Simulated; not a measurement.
# LaCoO3 (Pm-3m): following an unstable mode, part 3 of 3

Wanted: the energy along a soft mode of LaCoO3 (Pm-3m) and the structure at the end.

DFT PBEsol, scalar-relativistic, plane waves, PAW; PAW set soft_1.

So far. Step 5 (Energy along the mode, all amplitudes (two of the runs …): The lowest of the steps tried is at 0.32 Å, 24.6 meV/atom below the parent; the bottom of the well need not coincide with a step. Step 7 (The new phase in its own primitive cell): The largest force component left is 0.21 meV/Å and the pressure is 0.007 GPa, within the tolerances set. The cell now holds 10.76 Å³/atom. The relaxed cell has a = 5.278, c = 7.725 Å (conventional setting).

### Step 8. Modes of the new phase, k-mesh 10×10×10

A relaxed structure may still be a saddle point, so its zone-centre modes are computed. No field response is asked, since the mesh shows no gap.

Input file input.yaml:

```yaml
crystal:
  lattice:
    - [-2.6391371541, 2.6391371541, 3.8622620731]
    - [2.6391371541, -2.6391371541, 3.8622620731]
    - [2.6391371541, 2.6391371541, -3.8622620731]
  atoms:
    - { symbol: La, position: [0.25, 0.75, 0.5] }
    - { symbol: La, position: [0.75, 0.25, 0.5] }
    - { symbol: Co, position: [0.0, 0.0, 0.0] }
    - { symbol: Co, position: [0.5, 0.5, 0.0] }
    - { symbol: O, position: [0.2029938245, 0.7029938245, 0.905987649] }
    - { symbol: O, position: [0.7970061755, 0.2970061755, 0.094012351] }
    - { symbol: O, position: [0.2970061755, 0.2029938245, 0.5] }
    - { symbol: O, position: [0.7029938245, 0.7970061755, 0.5] }
    - { symbol: O, position: [0.25, 0.25, 0.0] }
    - { symbol: O, position: [0.75, 0.75, 0.0] }
kpoints:
  mp_grid: { grid: [10, 10, 10] }
hamiltonian:
  xc: pbesol
  pseudopotentials: { kind: paw, paw: { folder: soft_1 }, xc_functional: pbe }
scf:
  occupations: { method: methfessel_paxton, width: 0.2 }
output:
  eigenvalues: true
phonons:
  method: dfpt
```

The run is started by

```bash
> dft run input.yaml --threads 4 --pin off --max-ram 10240MiB --backend cpu --events-out ev --progress --plain --runs-dir out
```

Numbers of over 12 decimals in the logs are rounded to 6 here.

The log of the run:

```text
Engine: dft, x86_64-unknown-linux-gnu
Pseudopotentials: kind: paw
Pseudopotential: La, paw, valence charge 11, recommended cutoff 420 eV (normal), soft_1/La.paw
Pseudopotential: Co, paw, valence charge 17, recommended cutoff 420 eV (normal), soft_1/Co.paw
Pseudopotential: O, paw, valence charge 6, recommended cutoff 420 eV (normal), soft_1/O.paw
Functional definition: PBEsol
  exchange = pbesol_x
  correlation = pbesol_c
Crystal: 10 atoms, lattice volume = 107.603 Å³
Basis set: ecut = 420 eV, 2109 PW (Γ), exchange–correlation on 72×72×72 points (8 copies of the dense FFT grid, shifted against one another)
Bands: 56, of which v1, the nominal top of the filled ones, is band 46 counted from 1 (45 counted from 0)
Symmetry: 16 space group operations
k-points: 504 of 1000 (irreducible under 1 space group operation, time reversal used)
Non-local potential: La, projectors of the file, l = 0: 3, l = 1: 2, l = 2: 2, l = 3: 3
Non-local potential: Co, projectors of the file, l = 0: 3, l = 1: 2, l = 2: 3, l = 3: 1
Non-local potential: O, projectors of the file, l = 0: 2, l = 1: 2, l = 2: 1
PAW form: soft (Blöchl's): semilocal exchange-correlation on the pseudo side does not see the compensation charge
PAW frozen core: La, regenerated for the run's functional, and the local potential with it (the file was generated under x = pbe(κ = 0.804, μ = 0.219515), c = pbe(β = 0.066725))
PAW frozen core: Co, regenerated for the run's functional, and the local potential with it (the file was generated under x = pbe(κ = 0.804, μ = 0.219515), c = pbe(β = 0.066725))
PAW frozen core: O, regenerated for the run's functional, and the local potential with it (the file was generated under x = pbe(κ = 0.804, μ = 0.219515), c = pbe(β = 0.066725))
PAW one-centre angular grid: La, 590 points (default); XC on 64 Gauss nodes
PAW one-centre angular grid: Co, 590 points (default); XC on 64 Gauss nodes
PAW one-centre angular grid: O, 110 points (default); XC on 64 Gauss nodes
Initial density: superposition of atomic densities (chi_scale 0.1, normalization cell, long waves kept (reshape's long-wave potential 0.00 eV rms))
Initial wavefunctions: pseudopotential atomic-orbital guess
Functional: x = pbesol(κ = 0.804, μ = 0.123457), c = pbesol(β = 0.046)
SCF iter   1: F=—  HF=-25885.100796 eV  |F-HF|=—  |Δ(HF+E_count)|=         —  Δρ=1.97e-1  dr2=3.13e1  ethr=3.10e-3  ⟨swp⟩=4.2  Hψ=92888  notcnv=0
preconditioner: auto → Kerker (q_TF=auto, 2.658 Å⁻¹)  [metal: Δε(μ)=0.003 eV  Ē_g=9.577 eV  σ=0.200 eV  W_gap=0.01  n_scr=26 (ndim 8)  ℏωp=30.4 eV  f_vac=0.000  D(μ)=6.81/eV (n_scr^D=64)]
SCF iter   2: F=—  HF=-25882.511179 eV  |F-HF|=—  |Δ(HF+E_count)|=    2.59e0  S|Δr|=    0.00e0  Δρ=8.86e-2  dr2=6.53e0  ethr=3.10e-3  ⟨swp⟩=2.8  Hψ=48846  notcnv=0  defer=1939
SCF iter   3: F=—  HF=-25881.805842 eV  |F-HF|=—  |Δ(HF+E_count)|=   7.05e-1  S|Δr|=    0.00e0  Δρ=2.02e-2  dr2=4.67e-1  ethr=3.10e-3  ⟨swp⟩=3.4  Hψ=39917  notcnv=0  defer=1936
SCF iter   4: F=—  HF=-25881.753796 eV  |F-HF|=—  |Δ(HF+E_count)|=   5.20e-2  S|Δr|=    0.00e0  Δρ=4.49e-3  dr2=2.75e-2  ethr=5.08e-4  ⟨swp⟩=2.4  Hψ=36471  notcnv=0  defer=1849
SCF iter   5: F=—  HF=-25881.752344 eV  |F-HF|=—  |Δ(HF+E_count)|=   1.45e-3  S|Δr|=    0.00e0  Δρ=7.10e-4  dr2=5.97e-4  ethr=2.99e-5  ⟨swp⟩=2.9  Hψ=46038  notcnv=0  defer=1849
SCF iter   6: F=—  HF=-25881.752351 eV  |F-HF|=—  |Δ(HF+E_count)|=   6.85e-6  S|Δr|=    0.00e0  Δρ=2.88e-4  dr2=1.36e-4  ethr=6.48e-7  ⟨swp⟩=2.0  Hψ=49372  notcnv=0  defer=1849
SCF iter   7: F=—  HF=-25881.752323 eV  |F-HF|=—  |Δ(HF+E_count)|=   2.72e-5  S|Δr|=    0.00e0  Δρ=1.54e-4  dr2=2.04e-5  ethr=1.48e-7  ⟨swp⟩=2.0  Hψ=37692  notcnv=0  defer=1849
SCF iter   8: F=—  HF=-25881.752315 eV  |F-HF|=—  |Δ(HF+E_count)|=   8.02e-6  S|Δr|=    0.00e0  Δρ=5.45e-5  dr2=2.03e-6  ethr=2.22e-8  ⟨swp⟩=2.0  Hψ=39327  notcnv=0  defer=1849
SCF iter   9: F=—  HF=-25881.752316 eV  |F-HF|=—  |Δ(HF+E_count)|=   4.26e-7  S|Δr|=    0.00e0  Δρ=2.08e-5  dr2=3.40e-7  ethr=2.20e-9  ⟨swp⟩=2.0  Hψ=49032  notcnv=0  defer=1868
SCF iter  10: F=—  HF=-25881.752316 eV  |F-HF|=—  |Δ(HF+E_count)|=   4.28e-8  S|Δr|=    0.00e0  Δρ=4.65e-6  dr2=2.03e-8  ethr=3.70e-10  ⟨swp⟩=2.0  Hψ=43407  notcnv=0  defer=1868
SCF iter  11: F=—  HF=-25881.752316 eV  |F-HF|=—  |Δ(HF+E_count)|=   2.62e-9  S|Δr|=    0.00e0  Δρ=2.48e-6  dr2=7.95e-9  ethr=2.21e-11  ⟨swp⟩=2.0  Hψ=49908  notcnv=0  defer=1868
SCF iter  12: F=—  HF=-25881.752316 eV  |F-HF|=—  |Δ(HF+E_count)|=   1.09e-9  S|Δr|=    0.00e0  Δρ=7.08e-7  dr2=7.39e-10  ethr=8.64e-12  ⟨swp⟩=2.3  Hψ=37215  notcnv=0  defer=1868
SCF iter  13: F=—  HF=-25881.752316 eV  |F-HF|=—  |Δ(HF+E_count)|=  1.86e-10  S|Δr|=    0.00e0  Δρ=2.75e-7  dr2=1.25e-10  ethr=1.00e-12  ⟨swp⟩=2.6  Hψ=46361  notcnv=0  defer=1868
SCF iter  14: F=-25881.752316 eV  HF=-25881.752316 eV  |F-HF|=3.64e-12  |Δ(HF+E_count)|=  2.55e-11  S|Δr|=    0.00e0  Δρ=5.68e-8  dr2=3.94e-12  ethr=1.00e-12  ⟨swp⟩=15.1  Hψ=190886  notcnv=0
SCF 1 converged in 14 iterations: F = -25881.752316 eV  dr2 = 3.94e-12
[...]
DFPT response loops at Γ: preconditioner auto → Kerker (q_TF=auto, 2.658 Å⁻¹) (partly filled bands, converged f_vac=0.000); β = 1.00, the filter's whole step (`scf.mixing.beta` (0.50) is not read by the response loops under this deck's `scf.mixing.preconditioner`; to damp them name `kerker` or `kerker_dos`, under which they read `scf.mixing.beta`, and type it under 1.00, their step now; both keys bind the ground state too); Broyden in place of MSR1
the response loops of the zone centre start from zero, take more passes and end by a threshold: the memory limit or budget leaves too little room for the subspace of the ground state's own states beside the solves, or none could be made (phonons.method)
```

Elapsed: 27 min, on 4 threads of Intel Xeon Platinum 8259CL at 2.50GHz (Skylake/Cascade Lake), shared host; peak memory 7.4 GiB.

The run was cut off at the time limit after its SCF cycle had converged; no result of it is taken.

The program's message: “Warning:”

### Step 9. Outcome

```yaml
unstable_mode_of_the_parent: q = (-0.5, -0.5, -0.5), 223i cm⁻¹
depth_at_the_lowest_point_sampled: 24.6 meV/atom
largest_atomic_shift_at_that_point: 0.32 Å
space_group_reached_within_0p01_a: I4/mcm
energy_gained_over_the_parent_first_relaxation_on_the_mesh_of_the_frozen_mode: 31.0 meV/atom
volume_per_atom_phase_reached: 10.8 Å³
```

In words: Along this mode the structure falls into I4/mcm, 31.0 meV/atom below the parent. At the parent's cell the well is 24.61 meV/atom deep on the steps tried, with its lowest point at a shift of 0.32 Å. Relaxing atoms and cell changes the gain by +6.43 meV/atom against the lowest step (energies at zero smearing). The modes of the phase reached were not computed on this path. Of the 2 patterns followed to their end from this parent, this one ends 8.06 meV/atom above the lowest, R-3c. Each path keeps the symmetry of its pattern, so a lower phase may lie along a pattern not tried. The q mesh stands for a supercell only 7.5 Å across, so branches between the solved wavevectors are rough. With no gap, or one that is small against the smearing, the frequencies hang on the k mesh and the smearing, most of all near Kohn anomalies. The phonon runs are without spin polarisation, although Co often carries a moment. Spin-orbit coupling is left out, which can matter for the heavy elements here. The PAW files were made for PBE and serve the other functionals too.

[Logs are printed without paths, hosts, clocks, repeated set-up lines and the standing remarks that a program may print on its own settings, such as how far it seeks lower states.]

[Hosts, paths, dates, database ids (printed as entryN), source tags and the programs' standing remarks are cut or masked in the printed files.]
